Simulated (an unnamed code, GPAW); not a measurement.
## Optical spectrum of TlSbO2 (model structure), level by level

How far do the settings move the optical read-outs of TlSbO2 (model structure)? The cell was made here by substitution or stacking, whether or not such a phase is known. It was built so: All Bi replaced by Sb and S replaced by O in the R-3m structure of TlBiS2. The cell is first relaxed with the unnamed code.

Calculated with GPAW 26.7.0; DFT, PBE, plane-wave PAW (GPAW data sets), scalar-relativistic, RPA, optical limit.

## Step 1: Set-up

Symmetry: R-3m, No. 166, trigonal system. Conventional cell: a = 3.465 Å, b = 3.465 Å, c = 18.467 Å, α = 90.00°, β = 90.00°, γ = 120.00°. Nearest to Tl lie 6 O at 2.67 Å. Sb has 6 O at 2.39 Å nearest. Nearest to O lie 3 Sb at 2.39 Å and 3 Tl at 2.67 Å. All Bi replaced by Sb and S replaced by O in the R-3m structure of TlBiS2. Farther neighbours and most contacts between anions are not listed.

## Step 2: Relaxation

The structure was built or cut out here, so it is relaxed before any spectrum is computed.

This step: DFT, PBE, plane-wave PAW, default files, scalar-relativistic, relaxation (unnamed code).

input.yaml

```yaml
crystal:
  lattice:
    - [1.7326155787, 1.0003260708, 6.15575772]
    - [-1.7326155787, 1.0003260708, 6.15575772]
    - [0.0, -2.0006521415, 6.15575772]
  atoms:
    - { symbol: Tl, position: [0.5, 0.5, 0.5] }
    - { symbol: Sb, position: [0.0, 0.0, 0.0] }
    - { symbol: O, position: [0.7376, 0.7376, 0.7376] }
    - { symbol: O, position: [0.2624, 0.2624, 0.2624] }
kpoints:
  mp_grid: { grid: [8, 8, 8] }
scf:
  occupations: { method: fermi_dirac, width: 0.05 }
hamiltonian:
  xc: pbe
output:
  forces: true
  stress: true
relax:
  f_tol: 0.02
  max_steps: 50
  cell: {}
```

On the command line:

```bash
> dft run input.yaml --threads 1 --pin off --max-ram 4096MiB --backend cpu --events-out ev --progress --plain --runs-dir out
```

Numbers of over 12 decimals in the logs are rounded to 6 here.

The log of the run:

```text
[...]
cell:  # Å, volume = 71.5867 Å³
    - [1.773222, 1.023770, 6.572272]
    - [-1.773222, 1.023770, 6.572272]
    - [0, -2.047541, 6.572272]
  atoms:
    - { symbol: Tl, position: [0.500000, 0.500000, 0.500000] }
    - { symbol: Sb, position: [0, 0, 0] }
    - { symbol: O, position: [0.726992, 0.726992, 0.726992] }
    - { symbol: O, position: [0.273008, 0.273008, 0.273008] }
[key lines of the parts left out:]
SCF converged after 6 iterations
Free energy (F): -19061.592776 eV
Fermi energy:    9.748071 eV
P = ⅓ Tr σ = -0.0020 GPa (-0.020 kbar)
```

The job ended after 37 s (1 thread of Arm Neoverse V2, shared host; peak memory 0.4 GiB).

Relaxation path:

| step | energy less that of the first step (eV) | largest force component (eV/Å) | pressure (GPa) | volume (Å³) |
| --- | --- | --- | --- | --- |
| 1 | 0.0000 | 1.0669 | 8.32 | 64.01 |
| 2 | -0.3082 | 0.0440 | -2.40 | 72.80 |
| 3 | -0.3350 | 0.0274 | -0.16 | 71.12 |
| 4 | -0.3362 | 0.0050 | 0.02 | 70.94 |
| 5* | -0.3670 | 0.0059 | 0.63 | 70.94 |
| 6 | -0.3675 | 0.0119 | 0.10 | 71.43 |
| 7 | -0.3672 | 0.0024 | -0.01 | 71.59 |
| 8* | -0.3689 | 0.0025 | 0.00 | 71.59 |

Relaxation steps marked * repeat the geometry before them on a plane-wave basis chosen anew for their cell, so energy and pressure can jump there.

Forces are held to the 12 operations that the run works with; a distortion that breaks them can't arise in this run.

| conventional cell, symmetrised | before | after | change |
| --- | --- | --- | --- |
| a (Å) | 3.465 | 3.546 | +2.3 % |
| b (Å) | 3.465 | 3.546 | +2.3 % |
| c (Å) | 18.467 | 19.717 | +6.8 % |
| volume (Å³/atom) | 16.00 | 17.90 | +11.8 % |

The atoms that moved most (Å, as changes of fractional coordinates times the final cell):

| atom | dx | dy | dz | length |
| --- | --- | --- | --- | --- |
| O3 | 0.000 | 0.000 | -0.209 | 0.209 |
| O4 | 0.000 | 0.000 | 0.209 | 0.209 |

Final coordinates:

```xyz
4
Lattice="1.7732 1.0238 6.5723 -1.7732 1.0238 6.5723 0.0000 -2.0475 6.5723" Properties=species:S:1:pos:R:3 pbc="T T T"
Tl    0.0000    0.0000    9.8584
Sb    0.0000    0.0000    0.0000
O     0.0000    0.0000   14.3340
O     0.0000    0.0000    5.3829
```

The relaxation ends with a largest force component of 0.0025 eV/Å and a pressure of 0.00 GPa.

## Step 3: Ground state

First the ground state: is it a metal or has it a gap?

This step: DFT, PBE, plane-wave PAW (GPAW data sets), scalar-relativistic, ground state (GPAW 26.7.0).

gs.py

```python
from ase import Atoms
from ase.dft.bandgap import bandgap
from gpaw import GPAW, PW, FermiDirac

atoms = Atoms(['Tl', 'Sb', 'O', 'O'],
              cell=[[1.773222327781, 1.023770388294, 6.572271987797],
                    [-1.773222327781, 1.023770388294, 6.572271987797],
                    [0.000000000000, -2.047540776538, 6.572271987805]],
              scaled_positions=[[0.500000000000, 0.500000000000, 0.500000000000],
                                [1.000000000000, 1.000000000000, 1.000000000000],
                                [0.726991596400, 0.726991596400, 0.726991596400],
                                [0.273008403600, 0.273008403600, 0.273008403600]],
              pbc=[True, True, True])
atoms.calc = GPAW(mode=PW(500), xc='PBE', kpts={'size': (7, 7, 7), 'gamma': True},
                  occupations=FermiDirac(0.05), maxiter=150, txt='gs.txt')
print('energy (eV)', atoms.get_potential_energy())
print('Fermi level (eV)', atoms.calc.get_fermi_level())
print('valence electrons', atoms.calc.get_number_of_electrons())
print('gap (eV)', bandgap(atoms.calc, output=None)[0])
print('direct gap (eV)', bandgap(atoms.calc, direct=True, output=None)[0])
atoms.calc.write('gs.gpw')
```

On the command line:

```bash
> OMP_NUM_THREADS=1 python gs.py
```

The log of the run:

```text
__  _  _
 | _ |_)|_||  |
 |__||  | ||/\| - 26.7.0

Versions:
  Python: 3.12.14
  ASE:    3.29.0
  Numpy:  2.5.5
  Scipy:  1.18.1
  Libxc:  7.0.0

Input parameters:
  mode=PW(ecut=500.0),
  kpts=MonkhorstPack(size=(7, 7, 7), gamma=True),
  maxiter=150,
  occupations=Occupations(name='fermi-dirac', width=0.05, fixmagmom=False),
  xc=XC(name='PBE')

Diagonalizing LCAO Hamiltonian
Converting LCAO to pw mode

       Sb

[...]
| band index |      eig [eV] | occ [0-2] |
|          0 |       -22.675 |     2.000 |
|        ... |               |           |
|         13 |        -0.220 |     2.000 |
|         14 |         3.667 |     2.000 |
[...]
|         24 |        16.079 |     0.000 |
|         25 |        16.079 |     0.000 |

No gap
No difference between direct/indirect transitions

--- standard output ---
energy (eV) -19.517869
Fermi level (eV) 6.884278
valence electrons 40.0
gap (eV) 0.0
direct gap (eV) 0.0
[key lines of the parts left out:]
Converged in 10 steps
Free energy:     -19.521219
dipole moment: (-12.841581, 7.414090, -23.798009)  # |e|*Ang
```

Read-outs, printed or worked out from the files:

```
energy       : -19.52 eV
Fermi energy : 6.884 eV
electrons    : 40
```

There are states at the Fermi level within the smearing, so the occupations stay smeared and the carriers get a Drude term.

## Step 4: Bands for the response

At the fixed density, many empty bands are solved on the mesh of the response, since the spectrum sums over them.

This step: DFT, PBE, plane-wave PAW (GPAW data sets), scalar-relativistic, bands at fixed density (GPAW 26.7.0).

nscf.py

```python
from ase.dft.bandgap import bandgap
from gpaw import GPAW, FermiDirac

calc = GPAW('gs.gpw').fixed_density(kpts={'size': (10, 10, 10), 'gamma': True}, nbands=61, convergence={'bands': 55},
                                    occupations=FermiDirac(0.05), txt='nscf.txt')
print('gap (eV)', bandgap(calc, output=None)[0])
print('direct gap (eV)', bandgap(calc, direct=True, output=None)[0])
print('top band over the Fermi level (eV)', min(calc.get_eigenvalues(kpt=k)[54] for k in range(len(calc.get_ibz_k_points()))) - calc.get_fermi_level())
calc.write('full.gpw', mode='all')
```

On the command line:

```bash
> OMP_NUM_THREADS=1 python nscf.py
```

The log of the run:

```text
Diagonalizing LCAO Hamiltonian
Converting LCAO to pw mode
convergence criteria:
- Maximum integral of absolute [eigenst]ate change: 4e-08 eV^2 / valence electron
maximum number of iterations: 150

SCF iterations
|iter     |      energy | eigst |  dens |
|iter:   1||             | +3.44 |       |
|iter:   2||             | +2.23 |       |
|iter:   3||             | +1.24 |       |
[...]
|iter:  12||             | -6.54 |       |
|iter:  13||             | -7.17 |       |
|iter:  14||             | -7.60c|       |
SCF steps: 14
  __  _  _
 | _ |_)|_||  |
 |__||  | ||/\| - 26.7.0

Versions:
  Python: 3.12.14
  ASE:    3.29.0
  Numpy:  2.5.5
  Scipy:  1.18.1
  Libxc:  7.0.0

Input parameters:
  mode=PW(ecut=500.0),
  convergence={'bands': 55},
  gpts=array([36, 36, 36]),
  kpts=MonkhorstPack(size=(10, 10, 10), gamma=True),
  maxiter=150,
  nbands=61,
  occupations=Occupations(name='fermi-dirac', width=0.05, fixmagmom=False),
  parallel={},
  xc=XC(name='PBE')

--- standard output ---
gap (eV) 0.0
direct gap (eV) 0.0
top band over the Fermi level (eV) 28.512473
```

## Step 5: Dielectric function, RPA

Transitions between filled and empty bands, summed over the zone, give the optical response, so mesh, band count and broadening shape it.

The induced potential is part of this response.

This step: DFT, PBE, plane-wave PAW (GPAW data sets), scalar-relativistic, RPA, optical limit (GPAW 26.7.0).

df.py

```python
from gpaw.response.df import DielectricFunction

df = DielectricFunction('full.gpw', frequencies={'type': 'nonlinear', 'domega0': 0.03, 'omega2': 8},
                        ecut=60,
                        eta=0.2,
                        nbands=55,
                        rate=0.1,
                        txt='df.txt')
for direction in ['x', 'z']:
    df.get_dielectric_function(xc='RPA', direction=direction, filename=f'df_{direction}.csv')
```

On the command line:

```bash
> OMP_NUM_THREADS=1 python df.py
```

The log of the run:

```text
Using integrator: PointIntegrator
NonLinearFrequencyDescriptor(from 0.000 to 63.145 eV, 494 points)
Nonperiodic BCs:  [False False False]
Using integrator: PointIntegrator
NonLinearFrequencyDescriptor(from 0.000 to 63.145 eV, 494 points)
Nonperiodic BCs:  [False False False]
Using integrator: PointIntegrator

Calculating chi0 body with:
    Ground state adapter containing:
    Number of spins: 1
    Number of kpoints: 1000
    Number of irreducible kpoints: 116
    Number of completely occupied states: 19
    Number of partially occupied states: 21

[...]
Integral kind: spectral function wings

Calculating drude chi0 with:
    Number of frequency points:494
    Plasma frequency decay rate: 0.1 eV

    Ground state adapter containing:
    Number of spins: 1
    Number of kpoints: 1000
    Number of irreducible kpoints: 116
    Number of completely occupied states: 19
    Number of partially occupied states: 21

Symmetries of q_c:
    Direct symmetries (Uq -> q): 12
    Indirect symmetries (TUq -> q): 0
In total 12 allowed symmetries.

116 groups of equivalent kpoints. 88.4% reduction.

Integral kind: intraband
Plasma frequency:
[[0.89-0.j 0.  +0.j 0.  +0.j]
 [0.  -0.j 0.89-0.j 0.  +0.j]
 [0.  +0.j 0.  +0.j 1.08-0.j]]
```

The Im ε has structure finer than the step of the table below, so its rows give means over 0.5 eV, whole bins alone (the curve runs from 0.305 to 21.9 eV). Peaks (eV: height): E ∥ x 0.68: 11.8, 4.65: 10.2; E ∥ z 0.72: 15.3, 3.64: 7.42.

Sum at mesh points, not converged in k. The Im ε by photon energy; means over each step:

| photon energy (eV) | E ∥ x | E ∥ z |
| --- | --- | --- |
| 1.0 | 7.92 | 11.3 |
| 1.5 | 5.84 | 7.80 |
| 2.0 | 3.90 | 6.68 |
| 2.5 | 3.90 | 4.89 |
| 3.0 | 7.15 | 6.37 |
| 3.5 | 8.41 | 7.28 |
| 4.0 | 9.29 | 6.27 |
| 4.5 | 9.93 | 5.65 |
| 5.0 | 8.82 | 5.41 |
| 5.5 | 8.76 | 4.72 |
| 6.0 | 6.35 | 4.73 |
| 6.5 | 4.14 | 4.43 |
| 7.0 | 4.02 | 4.19 |
| 7.5 | 4.38 | 3.79 |
| 8.0 | 3.53 | 3.35 |
| 8.5 | 2.69 | 2.69 |
| 9.0 | 2.18 | 2.31 |
| 9.5 | 1.71 | 2.05 |
| 10.0 | 1.35 | 1.87 |
| 10.5 | 1.25 | 1.82 |
| 11.0 | 1.13 | 1.44 |
| 11.5 | 1.36 | 1.03 |
| 12.0 | 1.53 | 1.02 |
| 12.5 | 1.55 | 1.35 |
| 13.0 | 1.25 | 1.76 |
| 13.5 | 1.00 | 1.61 |
| 14.0 | 0.906 | 1.32 |
| 14.5 | 1.02 | 1.25 |
| 15.0 | 1.19 | 1.23 |
| 15.5 | 0.934 | 1.25 |
| 16.0 | 0.846 | 1.30 |
| 16.5 | 0.893 | 1.21 |
| 17.0 | 0.914 | 1.00 |
| 17.5 | 0.816 | 0.875 |
| 18.0 | 0.697 | 0.708 |
| 18.5 | 0.655 | 0.714 |
| 19.0 | 0.620 | 0.627 |
| 19.5 | 0.521 | 0.616 |
| 20.0 | 0.487 | 0.542 |
| 20.5 | 0.436 | 0.521 |
| 21.0 | 0.425 | 0.548 |
| 21.5 | 0.376 | 0.565 |

## Step 6: ALDA kernel

ALDA on top of RPA lets exchange and correlation respond too.

This step: DFT, PBE, plane-wave PAW (GPAW data sets), scalar-relativistic, linear-response TDDFT with the ALDA kernel, optical limit (GPAW 26.7.0).

df.py, as its differences from that of step 5:

```diff
@@ -9,2 +9,2 @@
 for direction in ['x', 'z']:
-    df.get_dielectric_function(xc='RPA', direction=direction, filename=f'df_{direction}.csv')
+    df.get_dielectric_function(xc='ALDA', direction=direction, filename=f'df_{direction}.csv')
```

On the command line:

```bash
> OMP_NUM_THREADS=1 python df.py
```

The log of the run:

```text
Using integrator: PointIntegrator
NonLinearFrequencyDescriptor(from 0.000 to 63.145 eV, 494 points)
Nonperiodic BCs:  [False False False]
Using integrator: PointIntegrator
NonLinearFrequencyDescriptor(from 0.000 to 63.145 eV, 494 points)
Nonperiodic BCs:  [False False False]
Using integrator: PointIntegrator

Calculating chi0 body with:
    Ground state adapter containing:
    Number of spins: 1
    Number of kpoints: 1000
    Number of irreducible kpoints: 116
    Number of completely occupied states: 19
    Number of partially occupied states: 21

[...]
Integral kind: spectral function wings

Calculating drude chi0 with:
    Number of frequency points:494
    Plasma frequency decay rate: 0.1 eV

    Ground state adapter containing:
    Number of spins: 1
    Number of kpoints: 1000
    Number of irreducible kpoints: 116
    Number of completely occupied states: 19
    Number of partially occupied states: 21

Symmetries of q_c:
    Direct symmetries (Uq -> q): 12
    Indirect symmetries (TUq -> q): 0
In total 12 allowed symmetries.

116 groups of equivalent kpoints. 88.4% reduction.

Integral kind: intraband
Plasma frequency:
[[0.89-0.j 0.  +0.j 0.  +0.j]
 [0.  -0.j 0.89-0.j 0.  +0.j]
 [0.  +0.j 0.  +0.j 1.08-0.j]]
```

The Im ε, E ∥ x has structure finer than the step of the table below, so its rows give means over 0.5 eV, whole bins alone (the curve runs from 0.305 to 21.9 eV). Peaks (eV: height): base run 0.68: 11.8, 4.65: 10.2; ALDA kernel 0.68: 11.9, 4.65: 10.5.

The runs together, line E ∥ x. Im ε, E ∥ x against photon energy; means over each step:

| photon energy (eV) | base run | ALDA kernel |
| --- | --- | --- |
| 1.0 | 7.92 | 7.97 |
| 1.5 | 5.84 | 5.89 |
| 2.0 | 3.90 | 3.96 |
| 2.5 | 3.90 | 4.02 |
| 3.0 | 7.15 | 7.45 |
| 3.5 | 8.41 | 8.75 |
| 4.0 | 9.29 | 9.67 |
| 4.5 | 9.93 | 10.3 |
| 5.0 | 8.82 | 9.05 |
| 5.5 | 8.76 | 8.96 |
| 6.0 | 6.35 | 6.35 |
| 6.5 | 4.14 | 4.24 |
| 7.0 | 4.02 | 4.19 |
| 7.5 | 4.38 | 4.48 |
| 8.0 | 3.53 | 3.52 |
| 8.5 | 2.69 | 2.68 |
| 9.0 | 2.18 | 2.21 |
| 9.5 | 1.71 | 1.75 |
| 10.0 | 1.35 | 1.41 |
| 10.5 | 1.25 | 1.32 |
| 11.0 | 1.13 | 1.22 |
| 11.5 | 1.36 | 1.48 |
| 12.0 | 1.53 | 1.66 |
| 12.5 | 1.55 | 1.65 |
| 13.0 | 1.25 | 1.29 |
| 13.5 | 1.00 | 1.05 |
| 14.0 | 0.906 | 0.966 |
| 14.5 | 1.02 | 1.14 |
| 15.0 | 1.19 | 1.18 |
| 15.5 | 0.934 | 0.885 |
| 16.0 | 0.846 | 0.856 |
| 16.5 | 0.893 | 0.933 |
| 17.0 | 0.914 | 0.882 |
| 17.5 | 0.816 | 0.779 |
| 18.0 | 0.697 | 0.667 |
| 18.5 | 0.655 | 0.637 |
| 19.0 | 0.620 | 0.597 |
| 19.5 | 0.521 | 0.505 |
| 20.0 | 0.487 | 0.473 |
| 20.5 | 0.436 | 0.425 |
| 21.0 | 0.425 | 0.416 |
| 21.5 | 0.376 | 0.368 |

## Step 7: Outcome

In words: The carriers' damping of 0.1 eV is typed, not computed; it shapes the response at the lowest energies. Spin-orbit coupling is left out although heavy atoms are present. The cell grew by 12 % in the relaxation, which can come from the guessed start or, where layers or molecules are weakly bound, from the missing dispersion term; a larger cell lowers ε. In this version of GPAW the matrix elements of the optical limit are incomplete, which can lower ε − 1 by up to a tenth where first-row anions or d states rule, and shift it by more in d metals. GPAW's carrier term has the form −ωp²/(ω + i·rate)², which damps like twice the rate and fails at low energy, so the curves leave the lowest energies out. In the base run the sum runs over mesh points 0.21 Å⁻¹ apart with no interpolation, so peaks are partly noise of the mesh, and the Drude plasma energy, a sum over the Fermi surface, isn't converged.

[Machine, clock and banner lines and Python warnings are left out of the logs.]

[Logs are printed without paths, hosts, clocks, repeated set-up lines and the standing remarks that a program may print on its own settings, such as how far it seeks lower states.]

[Hosts, paths, dates, database ids (printed as entryN), source tags and the programs' standing remarks are cut or masked in the printed files.]
